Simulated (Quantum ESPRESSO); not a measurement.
# Bands by layer and vacuum level of monolayer GeS, strain +2 %, part 4 of 5

How far below the vacuum do the levels of monolayer GeS, strain +2 % lie, and where along the normal do they sit?

Quantum ESPRESSO 7.5; DFT, PBEsol, plane waves, ultrasoft GBRV pseudopotentials, scalar-relativistic.

So far, gap on the k-mesh (eV): step 3 (relaxation) 1.80; step 4 (self-consistent run) 1.73.

## Step 6: Projected DOS and spectra

projwfc.x splits the states by atom and shell, which the spectra need, since each shell has its own cross section.

Contents of projwfc.in:

```
&projwfc
  prefix = 'pes'
  outdir = './tmp'
  filpdos = 'pes'
  ngauss = 0
  degauss = 0.00882
  DeltaE = 0.05
  Emin = -30.78
  Emax = 11.22
/
```

Run with:

```sh
> OMP_NUM_THREADS=1 mpirun -n 4 projwfc.x -in projwfc.in > projwfc.out
```

What it wrote:

```text
[banner, memory and clock lines left out]
Program PROJWFC v.7.5 starts

          URL

     ./tmp/pes.save/

     IMPORTANT: XC functional enforced from input :
     Exchange-correlation= PBESOL
                           (   1   4  10   8   0   0   0)
     Any further DFT definition will be discarded
     Please, verify this is what you really want

     negative rho (up, down):  6.585E-05 0.000E+00

     Gaussian broadening (read from input): ngauss,degauss=   0    0.008820

     Calling projwave ....
     one sub-group per band group will be used

     linear algebra parallelized on   4 procs

  Problem Sizes
  natomwfc =           26
  nx       =           13
  nbnd     =           28
  nkstot   =           20
  npwx     =         2112
  nkb      =           72

     Atomic states used for projection
     (read from pseudopotential files):

     state #   1: atom   1 (Ge ), wfc  1 (l=2 m= 1)
     state #   2: atom   1 (Ge ), wfc  1 (l=2 m= 2)
     state #   3: atom   1 (Ge ), wfc  1 (l=2 m= 3)
     state #   4: atom   1 (Ge ), wfc  1 (l=2 m= 4)
     state #   5: atom   1 (Ge ), wfc  1 (l=2 m= 5)
     state #   6: atom   1 (Ge ), wfc  2 (l=0 m= 1)
     state #   7: atom   1 (Ge ), wfc  3 (l=1 m= 1)
     state #   8: atom   1 (Ge ), wfc  3 (l=1 m= 2)
     state #   9: atom   1 (Ge ), wfc  3 (l=1 m= 3)
     state #  10: atom   2 (S  ), wfc  1 (l=0 m= 1)
     state #  11: atom   2 (S  ), wfc  2 (l=1 m= 1)
     state #  12: atom   2 (S  ), wfc  2 (l=1 m= 2)
     state #  13: atom   2 (S  ), wfc  2 (l=1 m= 3)
     state #  14: atom   3 (S  ), wfc  1 (l=0 m= 1)
     state #  15: atom   3 (S  ), wfc  2 (l=1 m= 1)
     state #  16: atom   3 (S  ), wfc  2 (l=1 m= 2)
     state #  17: atom   3 (S  ), wfc  2 (l=1 m= 3)
     state #  18: atom   4 (Ge ), wfc  1 (l=2 m= 1)
     state #  19: atom   4 (Ge ), wfc  1 (l=2 m= 2)
     state #  20: atom   4 (Ge ), wfc  1 (l=2 m= 3)
     state #  21: atom   4 (Ge ), wfc  1 (l=2 m= 4)
     state #  22: atom   4 (Ge ), wfc  1 (l=2 m= 5)
     state #  23: atom   4 (Ge ), wfc  2 (l=0 m= 1)
     state #  24: atom   4 (Ge ), wfc  3 (l=1 m= 1)
     state #  25: atom   4 (Ge ), wfc  3 (l=1 m= 2)
     state #  26: atom   4 (Ge ), wfc  3 (l=1 m= 3)

 k =   0.0000000000  0.0000000000  0.0000000000
==== e(   1) =   -25.73124 eV ====
     psi = 0.284*[#   4]+0.284*[#  21]+0.119*[#   1]+0.119*[#  18]+0.096*[#   3]
          +0.096*[#  20]
    |psi|^2 = 1.000
==== e(   2) =   -25.72691 eV ====
     psi = 0.460*[#   5]+0.460*[#  22]+0.040*[#   2]+0.040*[#  19]
    |psi|^2 = 1.000
==== e(   3) =   -25.72382 eV ====
     psi = 0.362*[#   4]+0.362*[#  21]+0.072*[#   1]+0.072*[#  18]+0.065*[#   3]
          +0.065*[#  20]
    |psi|^2 = 1.000
==== e(   4) =   -25.72284 eV ====
     psi = 0.449*[#   5]+0.449*[#  22]+0.051*[#   2]+0.051*[#  19]
    |psi|^2 = 1.000
==== e(   5) =   -25.69961 eV ====
     psi = 0.271*[#   1]+0.271*[#  18]+0.196*[#   4]+0.196*[#  21]+0.032*[#   3]
          +0.032*[#  20]
    |psi|^2 = 1.000
==== e(   6) =   -25.68922 eV ====
     psi = 0.332*[#   1]+0.332*[#  18]+0.122*[#   4]+0.122*[#  21]+0.046*[#   3]
          +0.046*[#  20]
    |psi|^2 = 1.000
==== e(   7) =   -25.68065 eV ====
     psi = 0.449*[#   2]+0.449*[#  19]+0.051*[#   5]+0.051*[#  22]
    |psi|^2 = 1.000
==== e(   8) =   -25.67513 eV ====
     psi = 0.460*[#   2]+0.460*[#  19]+0.040*[#   5]+0.040*[#  22]
    |psi|^2 = 1.000
==== e(   9) =   -25.67073 eV ====
     psi = 0.372*[#   3]+0.372*[#  20]+0.108*[#   1]+0.108*[#  18]+0.020*[#   4]
          +0.020*[#  21]
    |psi|^2 = 1.000
==== e(  10) =   -25.66444 eV ====
     psi = 0.388*[#   3]+0.388*[#  20]+0.096*[#   1]+0.096*[#  18]+0.016*[#   4]
          +0.016*[#  21]
    |psi|^2 = 1.000
==== e(  11) =   -15.66945 eV ====
     psi = 0.313*[#  10]+0.313*[#  14]+0.137*[#   6]+0.137*[#  23]+0.038*[#   7]
          +0.038*[#  24]+0.007*[#  11]+0.007*[#  15]+0.004*[#   9]+0.004*[#  26]
          +0.001*[#  13]+0.001*[#  17]
    |psi|^2 = 0.999
==== e(  12) =   -13.83543 eV ====
     psi = 0.412*[#  10]+0.412*[#  14]+0.033*[#   6]+0.033*[#  23]+0.026*[#   7]
          +0.026*[#  24]+0.022*[#   9]+0.022*[#  26]+0.002*[#  11]+0.002*[#  15]
          +0.002*[#  13]+0.002*[#  17]
    |psi|^2 = 0.998
==== e(  13) =    -9.21926 eV ====
     psi = 0.333*[#   6]+0.333*[#  23]+0.071*[#  11]+0.071*[#  15]+0.057*[#  13]
          +0.057*[#  17]+0.035*[#  10]+0.035*[#  14]
    |psi|^2 = 0.996
==== e(  14) =    -6.49633 eV ====
     psi = 0.191*[#   6]+0.191*[#  23]+0.139*[#  10]+0.139*[#  14]+0.137*[#  11]
          +0.137*[#  15]+0.013*[#   9]+0.013*[#  26]+0.010*[#   7]+0.010*[#  24]
          +0.007*[#  13]+0.007*[#  17]
    |psi|^2 = 0.996
==== e(  15) =    -5.73052 eV ====
     psi = 0.153*[#  11]+0.153*[#  15]+0.134*[#   7]+0.134*[#  24]+0.117*[#   6]
          +0.117*[#  23]+0.073*[#  13]+0.073*[#  17]+0.013*[#   9]+0.013*[#  26]
          +0.004*[#  10]+0.004*[#  14]
    |psi|^2 = 0.987
==== e(  16) =    -5.10469 eV ====
     psi = 0.278*[#  13]+0.278*[#  17]+0.122*[#   9]+0.122*[#  26]+0.059*[#  11]
          +0.059*[#  15]+0.023*[#   7]+0.023*[#  24]+0.012*[#   6]+0.012*[#  23]

    |psi|^2 = 0.990
[...]
psi = 0.360*[#  12]+0.360*[#  16]+0.136*[#   8]+0.136*[#  25]
[...]
psi = 0.414*[#  12]+0.414*[#  16]+0.081*[#   8]+0.081*[#  25]
[...]
psi = 0.329*[#  13]+0.329*[#  17]+0.076*[#   9]+0.076*[#  26]+0.044*[#   6]
          +0.044*[#  23]+0.025*[#  11]+0.025*[#  15]+0.021*[#   7]+0.021*[#  24]

[...]
psi = 0.334*[#  11]+0.334*[#  15]+0.078*[#   6]+0.078*[#  23]+0.062*[#   7]
          +0.062*[#  24]+0.013*[#   9]+0.013*[#  26]+0.005*[#  10]+0.005*[#  14]
          +0.004*[#  13]+0.004*[#  17]
[...]
psi = 0.364*[#   7]+0.364*[#  24]+0.029*[#   9]+0.029*[#  10]+0.029*[#  14]
          +0.029*[#  26]+0.027*[#  11]+0.027*[#  15]+0.016*[#   6]+0.016*[#  23]
          +0.010*[#  13]+0.010*[#  17]
[...]
psi = 0.199*[#   9]+0.199*[#  26]+0.090*[#  13]+0.090*[#  17]+0.014*[#   6]
          +0.014*[#  23]+0.009*[#  10]+0.009*[#  14]+0.005*[#   7]+0.005*[#  24]

[...]
+0.019*[#  14]+0.011*[#   7]+0.011*[#  24]+0.007*[#   6]+0.007*[#  23]

[...]
psi = 0.398*[#   8]+0.398*[#  25]+0.082*[#  12]+0.082*[#  16]
[...]
+0.011*[#  26]+0.003*[#  10]+0.003*[#  14]
[...]
psi = 0.002*[#   9]+0.002*[#  26]+0.001*[#   7]+0.001*[#  24]
[...]
+0.007*[#  14]+0.005*[#   9]+0.005*[#  26]
[...]
psi = 0.352*[#   8]+0.352*[#  25]+0.137*[#  12]+0.137*[#  16]
[...]
k =   0.1250000000  0.0000000000  0.0000000000
[...]
psi = 0.460*[#   5]+0.460*[#  22]+0.039*[#   2]+0.039*[#  19]
[...]
psi = 0.449*[#   2]+0.449*[#  19]+0.049*[#   5]+0.049*[#  22]
[...]
psi = 0.461*[#   2]+0.461*[#  19]+0.038*[#   5]+0.038*[#  22]
[...]
+0.003*[#  12]+0.003*[#  16]+0.003*[#   9]+0.003*[#  26]
[...]
+0.002*[#  13]+0.002*[#  17]+0.002*[#  11]+0.002*[#  15]
[...]
+0.010*[#  12]+0.010*[#  16]+0.002*[#   8]+0.002*[#  25]
[...]
+0.008*[#   6]+0.008*[#  23]+0.005*[#   7]+0.005*[#  24]
[...]
+0.022*[#   8]+0.022*[#  25]+0.011*[#  11]+0.011*[#  15]
[...]
+0.006*[#  10]+0.006*[#  14]+0.004*[#   7]+0.004*[#  24]
[...]
psi = 0.001*[#   7]+0.002*[#   9]+0.001*[#  24]+0.002*[#  26]
[...]
+0.003*[#   6]+0.003*[#  23]+0.001*[#   7]+0.001*[#  24]
[...]
k =   0.1250000000  0.1413507475  0.0000000000
[...]
+0.005*[#  21]+0.002*[#   1]+0.002*[#  18]
[...]
+0.073*[#  20]+0.006*[#   5]+0.006*[#  22]
[...]
+0.047*[#  20]+0.002*[#   2]+0.002*[#  19]
[...]
+0.021*[#  21]+0.002*[#   2]+0.002*[#  19]
[...]
+0.018*[#  21]+0.002*[#   2]+0.002*[#  19]
[...]
+0.003*[#  13]+0.003*[#  17]+0.001*[#  11]+0.001*[#  15]
[...]
+0.004*[#   7]+0.004*[#  24]+0.001*[#   9]+0.001*[#  26]
[...]
+0.011*[#   7]+0.011*[#  24]+0.007*[#  13]+0.007*[#  17]
[...]
+0.016*[#  10]+0.016*[#  14]+0.005*[#   7]+0.005*[#  24]
[...]
+0.003*[#  10]+0.003*[#  14]+0.003*[#   6]+0.003*[#  23]
[...]
+0.004*[#   8]+0.004*[#  25]+0.003*[#  13]+0.003*[#  17]
[...]
+0.002*[#  24]+0.001*[#   8]+0.001*[#  25]
[...]
k =   0.1250000000  0.2827014949  0.0000000000
[...]
+0.038*[#  20]+0.004*[#   2]+0.004*[#  19]
[...]
+0.046*[#  20]+0.005*[#   2]+0.005*[#  19]
[...]
+0.007*[#  18]+0.001*[#   3]+0.001*[#  20]
[...]
+0.008*[#  18]+0.001*[#   3]+0.001*[#  20]
[...]
+0.006*[#   8]+0.006*[#  25]+0.001*[#  11]+0.001*[#  15]
[...]
+0.012*[#   6]+0.012*[#  23]+0.011*[#  13]+0.011*[#  17]
[...]
+0.007*[#  11]+0.007*[#  15]+0.003*[#  10]+0.003*[#  14]
[...]
psi = 0.006*[#  11]+0.006*[#  15]+0.005*[#   7]+0.005*[#  24]
[...]
k =   0.1250000000 -0.4240522424  0.0000000000
[...]
k =   0.2500000000  0.0000000000  0.0000000000
[...]
k =   0.2500000000  0.1413507475  0.0000000000
[...]
k =   0.2500000000  0.2827014949  0.0000000000
[...]
psi = 0.001*[#  12]+0.001*[#  16]+0.001*[#  13]+0.001*[#  17]
[...]
psi = 0.003*[#   7]+0.003*[#  11]+0.003*[#  15]+0.003*[#  24]
[...]
k =   0.2500000000 -0.4240522424  0.0000000000
[...]
+0.001*[#   7]+0.001*[#  24]
[...]
k =   0.3750000000  0.0000000000  0.0000000000
[...]
+0.006*[#  11]+0.006*[#  15]
[...]
+0.003*[#  10]+0.003*[#  14]
[...]
+0.009*[#  13]+0.009*[#  17]
[...]
psi = 0.002*[#  11]+0.002*[#  15]
[...]
k =   0.3750000000  0.1413507475  0.0000000000
[...]
psi = 0.002*[#   7]+0.002*[#  11]+0.002*[#  15]+0.002*[#  24]
[...]
k =   0.3750000000  0.2827014949  0.0000000000
[...]
k =   0.3750000000 -0.4240522424  0.0000000000
[...]
+0.040*[#  19]+0.038*[#   3]+0.038*[#  20]
[...]
+0.040*[#  19]+0.038*[#   3]+0.038*[#  20]
[...]
+0.038*[#  22]+0.001*[#   4]+0.001*[#  21]
[...]
+0.038*[#  22]+0.001*[#   4]+0.001*[#  21]
[...]
+0.030*[#  21]+0.015*[#   2]+0.015*[#  19]
[...]
+0.030*[#  21]+0.015*[#   2]+0.015*[#  19]
[...]
+0.003*[#  23]
[...]
+0.003*[#  23]
[...]
k =  -0.5000000000  0.0000000000  0.0000000000
[...]
+0.008*[#  18]+0.003*[#   3]+0.003*[#  20]
[...]
+0.008*[#  18]+0.003*[#   3]+0.003*[#  20]
[...]
+0.035*[#  21]
[...]
+0.035*[#  21]
[...]
+0.004*[#  11]+0.004*[#  15]
[...]
+0.004*[#  11]+0.004*[#  15]
[...]
+0.005*[#  13]+0.005*[#  17]+0.003*[#   8]+0.003*[#  25]
[...]
+0.005*[#  13]+0.005*[#  17]+0.003*[#   8]+0.003*[#  25]
[...]
+0.018*[#   9]+0.018*[#  26]+0.005*[#  10]+0.005*[#  14]
[...]
+0.018*[#   9]+0.018*[#  26]+0.005*[#  10]+0.005*[#  14]
[...]
+0.007*[#   8]+0.007*[#  25]+0.006*[#   7]+0.006*[#  24]
[...]
+0.007*[#   8]+0.007*[#  25]+0.006*[#   7]+0.006*[#  24]
[...]
+0.006*[#  17]
[...]
+0.006*[#  17]
[...]
+0.001*[#  26]
[...]
+0.001*[#  26]
[...]
+0.007*[#   8]+0.007*[#  25]
[...]
==== e(  24) =     1.18870 eV ====
     psi = 0.298*[#   9]+0.298*[#  26]+0.076*[#  12]+0.076*[#  16]+0.034*[#  13]
          +0.034*[#  17]+0.015*[#   7]+0.015*[#  24]+0.013*[#   6]+0.013*[#  23]
          +0.007*[#   8]+0.007*[#  25]
    |psi|^2 = 0.888
==== e(  25) =     2.39530 eV ====
     psi = 0.260*[#   7]+0.260*[#  24]+0.111*[#  11]+0.111*[#  15]+0.033*[#   9]
          +0.033*[#  26]+0.017*[#   8]+0.017*[#  25]+0.014*[#  13]+0.014*[#  17]
          +0.010*[#   6]+0.010*[#  23]+0.006*[#  10]+0.006*[#  14]
    |psi|^2 = 0.907
==== e(  26) =     2.39530 eV ====
     psi = 0.260*[#   7]+0.260*[#  24]+0.111*[#  11]+0.111*[#  15]+0.033*[#   9]
          +0.033*[#  26]+0.017*[#   8]+0.017*[#  25]+0.014*[#  13]+0.014*[#  17]
          +0.010*[#   6]+0.010*[#  23]+0.006*[#  10]+0.006*[#  14]
    |psi|^2 = 0.907
==== e(  27) =     5.35325 eV ====
     psi = 0.007*[#   8]+0.007*[#  25]+0.002*[#   6]+0.002*[#   7]+0.002*[#  23]
          +0.002*[#  24]+0.002*[#  11]+0.002*[#  15]+0.001*[#   9]+0.001*[#  26]

    |psi|^2 = 0.032
==== e(  28) =     5.35326 eV ====
     psi = 0.007*[#   8]+0.007*[#  25]+0.002*[#   6]+0.002*[#   7]+0.002*[#  23]
          +0.002*[#  24]+0.002*[#  11]+0.002*[#  15]+0.001*[#   9]+0.001*[#  26]

    |psi|^2 = 0.032

 k =  -0.5000000000  0.1413507475  0.0000000000
==== e(   1) =   -25.73354 eV ====
     psi = 0.448*[#   5]+0.448*[#  22]+0.029*[#   2]+0.029*[#  19]+0.009*[#   3]
          +0.009*[#  20]+0.009*[#   1]+0.009*[#  18]+0.004*[#   4]+0.004*[#  21]

    |psi|^2 = 1.000
==== e(   2) =   -25.73354 eV ====
     psi = 0.448*[#   5]+0.448*[#  22]+0.029*[#   2]+0.029*[#  19]+0.009*[#   3]
          +0.009*[#  20]+0.009*[#   1]+0.009*[#  18]+0.004*[#   4]+0.004*[#  21]

    |psi|^2 = 1.000
==== e(   3) =   -25.71585 eV ====
     psi = 0.300*[#   4]+0.300*[#  21]+0.108*[#   3]+0.108*[#  20]+0.070*[#   1]
          +0.070*[#  18]+0.012*[#   5]+0.012*[#  22]+0.010*[#   2]+0.010*[#  19]

    |psi|^2 = 1.000
==== e(
```

Wall time 1.7 s (4 MPI ranks of Intel Xeon Platinum 8488C (Sapphire Rapids), shared host).

Numbers from this step:

```
gap from the DOS mesh                          : 1.726 eV
share of occupied states in no projected shell : 0.0038 of the occupied states in the window
```

The DOS has structure finer than the step of the table below, so its rows give means over 2 eV, whole bins alone (the curve runs from -24.4 to 5.18 eV). Peaks (eV: height): total -24.0: 82.8; S 3p -3.6: 3.31, -3.1: 2.45, -2.4: 3.9, -2.1: 2.56; Ge 4p 2.7: 3.29, 3.4: 2.75, 3.7: 2.71, 4.1: 2.89; Ge 4s -7.8: 3.04, -0.9: 0.861; S 3s -13.4: 1.09, -13.0: 1.42, -12.2: 3.49.

The DOS by E, zero at the valence-band maximum; means over each step; values in states/eV/cell:

```csv
E (eV),total,S 3p,Ge 4p,Ge 4s,S 3s,Ge 3d
-16,0,0,0,0,0,0
-14,0.612,0.0177,0.0932,0.115,0.385,3.3e-4
-12,1.39,0.0190,0.204,0.0908,1.07,0.00228
-10,0,0,0,0,0,0
-8,1.44,0.446,0.0474,0.840,0.0949,3.2e-4
-6,0.542,0.163,0.0221,0.250,0.105,1.7e-4
-4,2.20,1.36,0.664,0.112,0.0384,0.00111
-2,2.39,1.66,0.529,0.148,0.0291,0.00103
0,1.43,0.756,0.360,0.280,0.0152,2.7e-4
2,1.67,0.266,1.11,0.0486,0.130,1.5e-4
4,3.36,0.777,1.98,0.0626,0.0826,2.7e-4
```

Simulated valence spectra by photon energy, shown to 13 eV, since a deeper line would dwarf them at some energies; the 100 % can be that line's tail at the edge; this run's widths, added to any smearing of the DOS itself: Gaussian 0.6 eV, Lorentzian 0.1 eV plus 0.05 an eV of depth. Intensity against binding energy, zero at the valence-band maximum; values in % of the maximum within 13 eV:

```csv
binding energy (eV),21.2 eV,100 eV,1486.7 eV,5414.7 eV,5950 eV
-1.0,1.70,3.62,2.38,1.46,1.41
-0.5,4.76,6.89,4.96,3.62,3.52
0.0,30.3,33.2,27.0,22.8,22.3
0.5,75.4,77.6,69.0,60.5,59.2
1.0,78.3,79.2,71.3,62.2,60.9
1.5,55.5,57.1,40.5,28.9,27.9
2.0,84.2,85.8,48.1,24.2,22.7
2.5,96.4,95.8,57.6,30.8,29.0
3.0,86.7,83.9,55.0,31.5,29.8
3.5,95.1,90.4,61.7,36.6,34.7
4.0,66.8,64.2,46.5,29.5,28.2
4.5,38.4,39.0,30.1,20.6,19.8
5.0,14.4,20.0,18.4,16.0,15.7
5.5,8.51,17.7,20.0,20.8,20.6
6.0,8.63,20.4,24.9,27.6,27.4
6.5,10.8,25.4,32.3,37.2,37.0
7.0,16.3,36.8,49.2,59.1,59.0
7.5,24.5,53.0,74.0,92.8,92.8
8.0,21.7,47.4,66.0,83.8,83.8
8.5,7.92,20.7,25.9,31.0,31.0
9.0,2.67,11.0,11.3,11.4,11.3
9.5,1.39,9.34,8.51,7.33,7.20
10.0,0.912,9.51,8.56,6.82,6.65
10.5,0.664,10.8,10.4,8.25,8.01
11.0,0.514,14.2,15.7,13.1,12.7
11.5,-,24.8,33.3,29.8,28.9
12.0,-,51.0,77.6,72.3,70.2
12.5,-,63.7,99.1,93.5,90.9
```

Maxima picked by a test of local sharpness, so broad peaks and shoulders can be missing; peaks within 0.45 eV of a curve's cut are left out. Valence peaks, by row:

```csv
photon energy (eV),binding energy (eV),height (% of the maximum within 13 eV),main shell,its share (%)
21.2,7.692,26.16,S 3p,92.05
21.2,3.392,96.05,S 3p,76.23
21.2,2.342,100,S 3p,83.24
21.2,0.7915,82.74,S 3p,73.46
100,12.44,64.24,S 3s,77.84
100,7.692,56.15,S 3p,46.57
100,3.392,91.43,S 3p,86.91
100,2.342,100,S 3p,90.33
100,0.7915,84,S 3p,78.53
1487,12.44,100,S 3s,82.8
1487,7.692,78.96,Ge 4s,70.64
1487,3.442,62.01,S 3p,50.01
1487,2.392,58.63,S 3p,59.75
1487,0.7915,76.32,Ge 4s,37.3
5415,12.44,94.35,S 3s,83.9
5415,7.692,100,Ge 4s,86.57
5415,3.492,36.7,Ge 4p,38.02
5415,2.442,30.96,Ge 4p,33.83
5415,0.7915,67.3,Ge 4s,65.64
5950,12.44,91.71,S 3s,83.76
5950,7.692,100,Ge 4s,87.29
5950,3.492,34.8,Ge 4p,37.66
5950,2.442,29.12,Ge 4p,33.79
5950,0.7915,65.93,Ge 4s,67.57
```

The intensity has structure finer than the step of the table below, so its rows give means over 2 eV, whole bins alone (the curve runs from -24.4 to 1.38 eV). Peaks (eV: height): Ge K-beta valence -12.6: 27.5, -3.1: 100.0; Ge K-beta valence, E along x -12.5: 30.1, -3.3: 107; Ge K-beta valence, E along y -12.7: 25.8, -3.1: 98.8; Ge K-beta valence, E along z -12.6: 26.5, -0.8: 127; Ge L3-N1 -7.7: 99.9, -0.8: 50.4.

Shapes are the site's partial DOS without matrix elements, which overweights lines from ligand s bands. Table of intensity by emission energy less the core level's binding energy, zero at the valence-band maximum; means over each step; 7 of 10 lines; values in % of the unpolarised maximum:

```csv
emission energy less the core level's binding energy (eV),Ge K-beta valence,"Ge K-beta valence, E along x","Ge K-beta valence, E along y","Ge K-beta valence, E along z",Ge L3-N1,S K-beta,"S K-beta, E along x"
-22,1.17,1.17,1.14,1.20,0.440,0.197,0.195
-20,1.67,1.67,1.62,1.71,0.639,0.233,0.232
-18,2.73,2.74,2.63,2.81,1.06,0.314,0.312
-16,5.84,5.83,5.59,6.11,2.50,0.491,0.479
-14,17.6,17.9,16.8,18.0,11.5,1.34,1.23
-12,23.1,25.5,21.5,22.2,11.8,1.81,1.75
-10,11.5,12.4,11.2,10.9,11.5,2.87,3.09
-8,14.9,15.8,15.6,13.3,70.5,19.1,20.9
-6,28.7,31.5,30.7,23.9,37.8,16.0,16.2
-4,81.4,90.2,82.9,71.2,17.4,61.6,64.3
-2,91.1,78.3,91.9,103,22.3,81.9,79.6
0,56.0,25.7,53.4,88.9,27.6,38.4,28.6
```

(Part 4 of 5 ends here.)

[Logs are printed without paths, hosts, clocks, repeated set-up lines and the standing remarks that a program may print on its own settings, such as how far it seeks lower states.]

[Hosts, paths, dates, database ids (printed as entryN), source tags and the programs' standing remarks are cut or masked in the printed files.]

[Maps of the electrostatic potential energy from the unnamed code leave out the sawtooth potential of an applied field or a dipole correction, so their vacuum need not be flat; work functions include it.]
